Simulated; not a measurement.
# Quasiparticle gap of LiBH4 (Ama2)

Aim: the quasiparticle gap of LiBH4 (Ama2), starting from PBE.

Main program and level: unnamed code; PBE, then G0W0 on it, plane waves, PAW.

### Step 1. The structure

Symmetry: Ama2, No. 40, orthorhombic system. Conventional cell: a = 6.395 Å, b = 5.632 Å, c = 5.579 Å, α = 90.00°, β = 90.00°, γ = 90.00°. Li has 8 H at 2.04 to 2.24 Å and 4 B at 2.52 to 2.58 Å nearest. Nearest to B lie 4 H at 1.22 to 1.23 Å and 4 Li at 2.52 to 2.58 Å. Nearest to H lie 1 B at 1.23 Å and 3 H at 1.98 to 2.03 Å and 1 Li at 2.09 Å. Nearest to H lie 1 B at 1.22 Å. Nearest to H lie 1 B at 1.22 Å and 4 H at 1.92 to 2.06 Å and 2 Li at 2.04 Å. Farther neighbours are not listed.

The cell and positions are those that the Materials Project relaxed with its own functionals (PBE, PBE+U or r2SCAN), kept fixed. At the settings of the band run the largest force is still 0.09 eV/Å. The default PAW set here is soft_2. Its files were made with PBE.

### Step 2. The PBE band structure

Levels along a band path and on the mesh show where this functional puts the band edges.

This step: DFT, PBE, plane waves, PAW.

The input, input.yaml:

```yaml
crystal:
  lattice:
    - [6.395167, 0.0, 0.0]
    - [0.0, 2.815843, 2.789496]
    - [0.0, -2.815843, 2.789496]
  atoms:
    - { symbol: Li, position: [0.5, 0.005481, 0.005481] }
    - { symbol: Li, position: [0.0, 0.005481, 0.005481] }
    - { symbol: B, position: [0.75, 0.514749, 0.981264] }
    - { symbol: B, position: [0.25, 0.981264, 0.514749] }
    - { symbol: H, position: [0.594836, 0.52733, 0.163225] }
    - { symbol: H, position: [0.405164, 0.163225, 0.52733] }
    - { symbol: H, position: [0.905164, 0.52733, 0.163225] }
    - { symbol: H, position: [0.094836, 0.163225, 0.52733] }
    - { symbol: H, position: [0.75, 0.738911, 0.773245] }
    - { symbol: H, position: [0.25, 0.773245, 0.738911] }
    - { symbol: H, position: [0.75, 0.256414, 0.810946] }
    - { symbol: H, position: [0.25, 0.810946, 0.256414] }
kpoints:
  mp_grid: { grid: [4, 6, 6] }
  band_path:
    path:
      - [[0.0, 0.0, 0.0], [0.0, 0.5, -0.5], [0.0, 0.5046564633582, -0.4953435366418]]
      - [[0.0, 0.4953435366418, 0.4953435366418], [0.0, 0.0, 0.0], [0.5, 0.0, 0.0], [0.5, 0.4953435366418, 0.4953435366418]]
      - [[0.5, 0.5046564633582, -0.4953435366418], [0.5, 0.5, -0.5], [0.0, 0.5, -0.5]]
      - [[0.0, 0.0, 0.0], [0.0, 0.5, 4.754149027527e-18], [0.5, 0.5, 4.754149027527e-18], [0.5, 0.0, 0.0], [0.5, 0.5, -0.5]]
    npoints: 10
hamiltonian:
  xc: pbe
scf:
  occupations: { method: fermi_dirac, width: 0.02 }
  n_extra_bands: 8
output:
  eigenvalues: true
  forces: true
  stress: true
  write_density: true
  write_potential: true
  elf: true
  volumetric_format: npy
```

Command:

```bash
$ dft run input.yaml --threads 3 --pin off --max-ram 64512MiB --backend cuda --events-out ev --progress --plain --runs-dir out --devices 1 --max-vram 24GiB  # rebuilt from the run's record
```

Numbers of over 12 decimals in the logs are rounded to 6 here.

The program printed:

```text
scf.n_extra_bands = 8 over 10 filled bands (N_el = 20.0): the run solves 18 bands
GPUs: using 1 of 1 available (devices: 1).
Engine: dft, x86_64-unknown-linux-gnu
Pseudopotentials: kind: paw
Pseudopotential: Li, paw, valence charge 3, recommended cutoff 420 eV (normal), Li.paw
Pseudopotential: B, paw, valence charge 3, recommended cutoff 420 eV (normal), B.paw
Pseudopotential: H, paw, valence charge 1, recommended cutoff 420 eV (normal), H.paw
Functional definition: PBE
  parameter kappa = 0.804
  parameter beta = 0.066725
  exchange = pbe_x(kappa = kappa, mu = beta*pi^2/3)
  correlation = pbe_c(beta = beta)
device memory: the entry about to start is reckoned to put 1.8 GiB on a device that reports 71.3 GiB free (of which the cap on the GPU budget leaves the run 24.0 GiB)
GPU FFT provider: cuFFT
GPU libraries: cuBLAS 13.8.2, cuFFT 12.4.0, cuSOLVER 12.3.4
Crystal: 12 atoms, lattice volume = 100.465 Å³
Basis set: ecut = 420 eV, 1981 PW (Γ), exchange–correlation on 90×54×54 points (8 copies of the dense FFT grid, shifted against one another)
Bands: 18, of which v1, the nominal top of the filled ones, is band 10 counted from 1 (9 counted from 0)
Symmetry: 4 space group operations
Space group: Ama2 (ITA 40), of the structure as read, at distance tolerance 4.6e-5 Å
k-points: 39 of 144 (time reversal used)
Non-local potential: Li, projectors of the file, l = 0: 3, l = 1: 2, l = 2: 1
Non-local potential: B, projectors of the file, l = 0: 2, l = 1: 2, l = 2: 1
Non-local potential: H, projectors of the file, l = 0: 2, l = 1: 1
PAW form: soft (Blöchl's): semilocal exchange-correlation on the pseudo side does not see the compensation charge
PAW one-centre angular grid: Li, 110 points (default); XC on 64 Gauss nodes
PAW one-centre angular grid: B, 110 points (default); XC on 64 Gauss nodes
PAW one-centre angular grid: H, 110 points (default); XC on 64 Gauss nodes
Initial density: superposition of atomic densities (neutral atoms: chi_scale 0, normalization atom), corrected by the library's trained network
Initial wavefunctions: pseudopotential atomic-orbital guess
GPU buffer pool allocated for 32805 grid points (all kernels)
GPU transforms: local potential and band sums: pruned to the plane-wave sphere, on 45×27×27
Functional: x = pbe(κ = 0.804, μ = 0.219515), c = pbe(β = 0.066725)
SCF iter   1: F=—  HF=-851.975752 eV  |F-HF|=—  |Δ(HF+E_count)|=         —  Δρ=1.10e-3  dr2=8.16e-4  ethr=1.77e-3  ⟨swp⟩=7.6  Hψ=4322  notcnv=0
preconditioner: auto → none  [insulator: Δε(μ)=5.417 eV  Ē_g=11.505 eV  σ=0.020 eV  W_gap=1.00  n_scr=16 (ndim 8)  ℏωp=14.8 eV  f_vac=0.017  D(μ)=0.00/eV (n_scr^D=0)  ε∞_Penn≈2.7]
SCF iter   2: F=—  HF=-851.976314 eV  |F-HF|=—  |Δ(HF+E_count)|=   5.62e-4  Δρ=4.94e-4  dr2=1.52e-4  ethr=4.08e-6  ⟨swp⟩=2.9  Hψ=1592  notcnv=0  defer=116
SCF iter   3: F=—  HF=-851.976578 eV  |F-HF|=—  |Δ(HF+E_count)|=   2.64e-4  Δρ=1.43e-4  dr2=1.97e-5  ethr=7.58e-7  ⟨swp⟩=2.0  Hψ=1081  notcnv=0  defer=116
SCF iter   4: F=—  HF=-851.976663 eV  |F-HF|=—  |Δ(HF+E_count)|=   8.52e-5  Δρ=2.32e-5  dr2=3.28e-7  ethr=9.86e-8  ⟨swp⟩=2.0  Hψ=898  notcnv=0  defer=116
iter 5 did not close the SCF: its close was put off for the readings that it lacked (scf_convergence_deferred on its scf_iter line)
SCF iter   5: F=-851.976664 eV  HF=-851.976664 eV  |F-HF|=5.32e-8  |Δ(HF+E_count)|=   1.09e-6  Δρ=4.85e-6  dr2=1.31e-8  ethr=1.64e-9  ⟨swp⟩=2.0  Hψ=898  notcnv=0  defer=116
SCF iter   6: F=-851.976664 eV  HF=-851.976664 eV  |F-HF|=1.16e-9  |Δ(HF+E_count)|=   5.89e-8  Δρ=7.53e-7  dr2=4.29e-10  ethr=6.54e-11  ⟨swp⟩=7.7  Hψ=3848  notcnv=0
SCF 1 converged in 6 iterations: F = -851.976664 eV  dr2 = 4.29e-10
  greatest PAW one-centre occupation: 1.000 electrons in one spin orbital (limit 2), on the Li atom at site 1 (counted from 0), in its partial waves of l = 0
device memory: the entry about to start is reckoned to put 2.3 GiB on a device that reports 70.0 GiB free (of which the cap on the GPU budget leaves the run 24.0 GiB)
NSCF: frozen V_eff on 114 k-points, pencils in batches of 32, up to order 80
SCF converged after 6 iterations
Free energy (F): -851.976664 eV
Harris-Foulkes:  -851.976664 eV  (|F-HF|=1.16e-9)
Internal energy: -851.976664 eV  (E = F + TS)
E sigma→0 (E₀):  -851.976664 eV
Fermi energy:    0.628606 eV
--- Per-component energies (eV) ---
  E_band       = -255.051698
  E_kinetic    = 254.959306
  E_local      = -568.638635  (includes V_loc(G=0)·N_el)
  E_nonlocal   = -30.747056
  E_hartree    = 162.375971
  E_xc         = -159.402901
  E_vxc        = -198.719407  (∫ρ·V_xc dr)
  E_paw        = -203.947392  (= ΣΔE_a)
  E_vpaw       = -36.647570  (= ΣTr[D̂ρ^β])
  E_aug_tail   = -0.010419  (compensation charges beyond the density's cutoff)
  E_ewald      = -306.565537
  E_smearing   = -0.000000  (= −TS)
  E_closure    = -0.000000  (closes the sum)
  Σ components = -851.976664   (vs F -851.976664, Δ=0.00e0)
--- Forces (eV/Å), atoms counted from 1 ---
  atom   1  Li    -0.00000000     0.00000000    -0.07452979
  atom   2  Li    -0.00000000     0.00000000    -0.07452979
  atom   3  B      0.00000000    -0.08401612     0.03959590
  atom   4  B     -0.00000000     0.08401612     0.03959590
  atom   5  H      0.00069285     0.01637856    -0.01035325
  atom   6  H     -0.00069285    -0.01637856    -0.01035325
  atom   7  H     -0.00069285     0.01637856    -0.01035325
  atom   8  H      0.00069285    -0.01637856    -0.01035325
  atom   9  H      0.00000000     0.03965282     0.02061746
  atom  10  H      0.00000000    -0.03965282     0.02061746
  atom  11  H      0.00000000    -0.00159059     0.03502953
  atom  12  H      0.00000000     0.00159059     0.03502953
  max |Σ_I F_I| component: 1.32e-5 eV/Å
--- Stress (GPa, compression-positive) ---
       -0.418272      -0.000000      -0.000000
       -0.000000       0.627266      -0.000000
       -0.000000      -0.000000       0.329796
  P = ⅓ Tr σ = 0.1796 GPa (1.796 kbar)
--- Band table (eV; the first three rows and the last of 39) ---
  k-point 0: bands = [... 6 lower, -2.9124, -2.3310, -2.2571, -2.1812, 4.2102, 5.2116, 6.4666, 6.6496, ... 4 higher]
  k-point 1: bands = [... 6 lower, -2.9291, -2.5483, -2.4520, -2.1287, 4.5427, 5.5768, 6.5258, 6.8846, ... 4 higher]
  k-point 2: bands = [... 6 lower, -3.5669, -2.7698, -2.5037, -2.0935, 5.1431, 6.2461, 6.2665, 6.8114, ... 4 higher]
  k-point 38: bands = [... 6 lower, -3.5638, -3.5638, -3.0316, -3.0316, 4.1148, 4.1148, 6.6769, 6.6769, ... 4 higher]
```

It took 3.2 s on 1 × NVIDIA H100 80GB HBM3 (shared by 3 runs) with 3 threads of AMD EPYC 7R13 (Zen 3), shared host; peak memory 1 GiB; 4.3 s of CPU time.

Numbers from this step:

* pressure: 0.1796 GPa
* filled bands: 10
* gap: 5.408 eV
* valence top at: k = (0.000, 0.000, 0.333)
* conduction bottom at: Y
* least direct gap: 6.205 eV

Over mesh and path the gap is 5.408 eV, from k = (0.000, 0.000, 0.333) to k = (0.000, 0.500, -0.500). The least direct gap found is 6.205 eV, at k = (0.000, 0.500, -0.500).

The electronic bands at the labelled points (eV, zero at the top of the highest nominally filled band):

| point | band 7 | band 8 | band 9 | band 10 | band 11 | band 12 | band 13 | band 14 |
| --- | --- | --- | --- | --- | --- | --- | --- | --- |
| Γ | -0.82 | -0.24 | -0.16 | -0.09 | 6.30 | 7.31 | 8.56 | 8.74 |
| halfway | -1.22 | -0.88 | -0.64 | -0.58 | 6.67 | 7.75 | 8.01 | 9.27 |
| Y | -1.84 | -1.16 | -1.09 | -0.80 | 5.41 | 5.67 | 7.00 | 9.03 |
| halfway | -1.84 | -1.16 | -1.09 | -0.80 | 5.41 | 5.67 | 7.00 | 9.03 |
| F0 | -1.84 | -1.16 | -1.09 | -0.80 | 5.41 | 5.67 | 7.01 | 9.03 |
| jump to Δ0 | -1.84 | -1.16 | -1.09 | -0.80 | 5.41 | 5.67 | 7.01 | 9.03 |
| halfway | -1.60 | -0.95 | -0.68 | -0.34 | 7.12 | 7.30 | 8.17 | 9.49 |
| Γ | -0.82 | -0.24 | -0.16 | -0.09 | 6.30 | 7.31 | 8.56 | 8.74 |
| halfway | -0.81 | -0.52 | -0.23 | -0.16 | 6.52 | 7.54 | 8.37 | 9.15 |
| Z | -0.84 | -0.84 | -0.29 | -0.29 | 7.14 | 7.14 | 9.00 | 9.00 |
| halfway | -1.19 | -1.19 | -0.36 | -0.36 | 7.49 | 7.49 | 8.30 | 8.30 |
| B0 | -1.47 | -1.47 | -0.94 | -0.94 | 6.21 | 6.21 | 8.77 | 8.77 |
| jump to G0 | -1.47 | -1.47 | -0.94 | -0.94 | 6.21 | 6.21 | 8.77 | 8.77 |
| halfway | -1.47 | -1.47 | -0.94 | -0.94 | 6.21 | 6.21 | 8.77 | 8.77 |
| T | -1.47 | -1.47 | -0.94 | -0.94 | 6.21 | 6.21 | 8.77 | 8.77 |
| halfway | -1.74 | -1.22 | -1.03 | -0.86 | 5.73 | 5.92 | 7.49 | 9.40 |
| Y | -1.84 | -1.16 | -1.09 | -0.80 | 5.41 | 5.67 | 7.00 | 9.03 |
| jump to Γ | -0.82 | -0.24 | -0.16 | -0.09 | 6.30 | 7.31 | 8.56 | 8.74 |
| halfway | -1.11 | -0.50 | -0.49 | -0.01 | 6.92 | 8.02 | 8.47 | 9.16 |
| S | -1.56 | -0.94 | -0.29 | -0.02 | 7.72 | 8.31 | 8.42 | 8.56 |
| halfway | -1.03 | -0.77 | -0.27 | -0.06 | 7.39 | 7.77 | 8.38 | 8.83 |
| R | -0.76 | -0.57 | -0.21 | -0.14 | 6.99 | 7.71 | 8.29 | 8.58 |
| halfway | -0.97 | -0.66 | -0.23 | -0.20 | 7.34 | 7.70 | 8.52 | 8.80 |
| Z | -0.84 | -0.84 | -0.29 | -0.29 | 7.14 | 7.14 | 9.00 | 9.00 |
| halfway | -1.02 | -1.02 | -0.54 | -0.54 | 7.46 | 7.46 | 8.47 | 8.47 |
| T | -1.47 | -1.47 | -0.94 | -0.94 | 6.21 | 6.21 | 8.77 | 8.77 |

Electrostatic potential energy in the bc plane of the conventional cell at fractional x = 0.250, with atoms of B and H within 0.2 Å of it. With pseudopotentials it is smooth inside the atoms' cores, unlike the true potential.

Ten even steps from '_' (-50 eV) to '@' (5 eV), each cell a mean:
```
@@@@@@@@@@@@@@@@@@@@@@@@##%%@@@@
@@@@%%####%%@@@@@@@@@@@@@@@@@@@@
++##**::::**@@@@@@@@@@@@@@@@@@%%
__++--____==%%@@@@@@@@@@@@@@@@**
**%%++....++%%@@@@@@@@@@@@@@@@%%
@@@@%%**++##@@@@@@@@@@@@@@@@@@@@
@@@@@@##..++@@@@@@@@@@@@@@@@@@@@
@@@@@@%%==**@@@@@@@@@@@@@@@@@@@@
@@@@@@@@@@@@@@@@@@@@@@%%@@@@@@@@
@@@@@@@@@@@@@@@@%%%%##++++##@@@@
@@@@@@@@@@@@@@**::**==____==%%@@
@@@@@@@@@@@@@@##--**==____==%%@@
@@@@@@@@@@@@@@@@@@@@##====##@@@@
@@@@@@@@@@@@@@@@@@@@@@##==**@@@@
@@@@@@@@@@@@@@@@@@@@@@##..++@@@@
```
Columns run along b (5.6 Å; values clipped at the 3rd and 97th percentile), rows up along c (5.6 Å), edges of the conventional cell, whose origin can differ from the input's. Atoms in or near the plane, at fractional coordinates: B at (0.73, 0.25), B at (0.23, 0.75), H at (0.52, 0.26), H at (0.02, 0.76), H at (0.78, 0.03), H at (0.28, 0.53).

ELF in the bc plane of the conventional cell at fractional x = 0.250, with atoms of B and H within 0.2 Å of it. It is the smooth field of the valence electrons, not physical close to the nuclei.

Ten even steps from '_' (0.00) to '@' (1.00), each cell a mean:
```
::------==--::____..**@@@@%%==..
%%##++==++++==::____::++++--..==
@@@@**::--++++--__________..++@@
@@@@**____--==::..________::%%@@
@@@@**--==++++--..________::##@@
##****%%@@@@##==..__________::**
::--##@@@@@@@@==________________
__..##@@@@@@##::....::::::::..__
____==%%%%**::::++++======++--..
______::::..--##@@%%**--==++++::
__________..##@@@@@@**....====::
..________::%%@@@@@@**....--==::
..__________++%%@@%%****####**--
..____________::====**@@@@@@%%++
____........______::##@@@@@@%%--
```
Columns run along b (5.6 Å), rows up along c (5.6 Å), edges of the conventional cell, whose origin can differ from the input's. Atoms in or near the plane, at fractional coordinates: B at (0.73, 0.25), B at (0.23, 0.75), H at (0.52, 0.26), H at (0.02, 0.76), H at (0.78, 0.03), H at (0.28, 0.53).

(Part 1 of 2 ends here.)

[Paths, hosts, dates, memory and timing lines, banners, echoed tables and standing remarks are left out of the program output.]

[Logs are printed without paths, hosts, clocks, repeated set-up lines and the standing remarks that a program may print on its own settings, such as how far it seeks lower states.]

[Runs of the session that timed out or met a known fault of the program may be left out.]

[Cells called generated may have been cut or substituted from an entry of the Crystallography Open Database or the Materials Project.]

[Hosts, paths, dates, database ids (printed as entryN), source tags and the programs' standing remarks are cut or masked in the printed files.]

[Where an RPA ε∞ is given, it is that of the G0W0 mesh and is not shown converged in it. Names of k-points follow the symmetry that the program found, which can be lower than the space group named. Band edges on a path are those of the sampled points; other points can move an edge, and change direct to indirect where valleys lie close.]

[Hybrid gaps are those of their k-mesh and are not shown converged in it.]
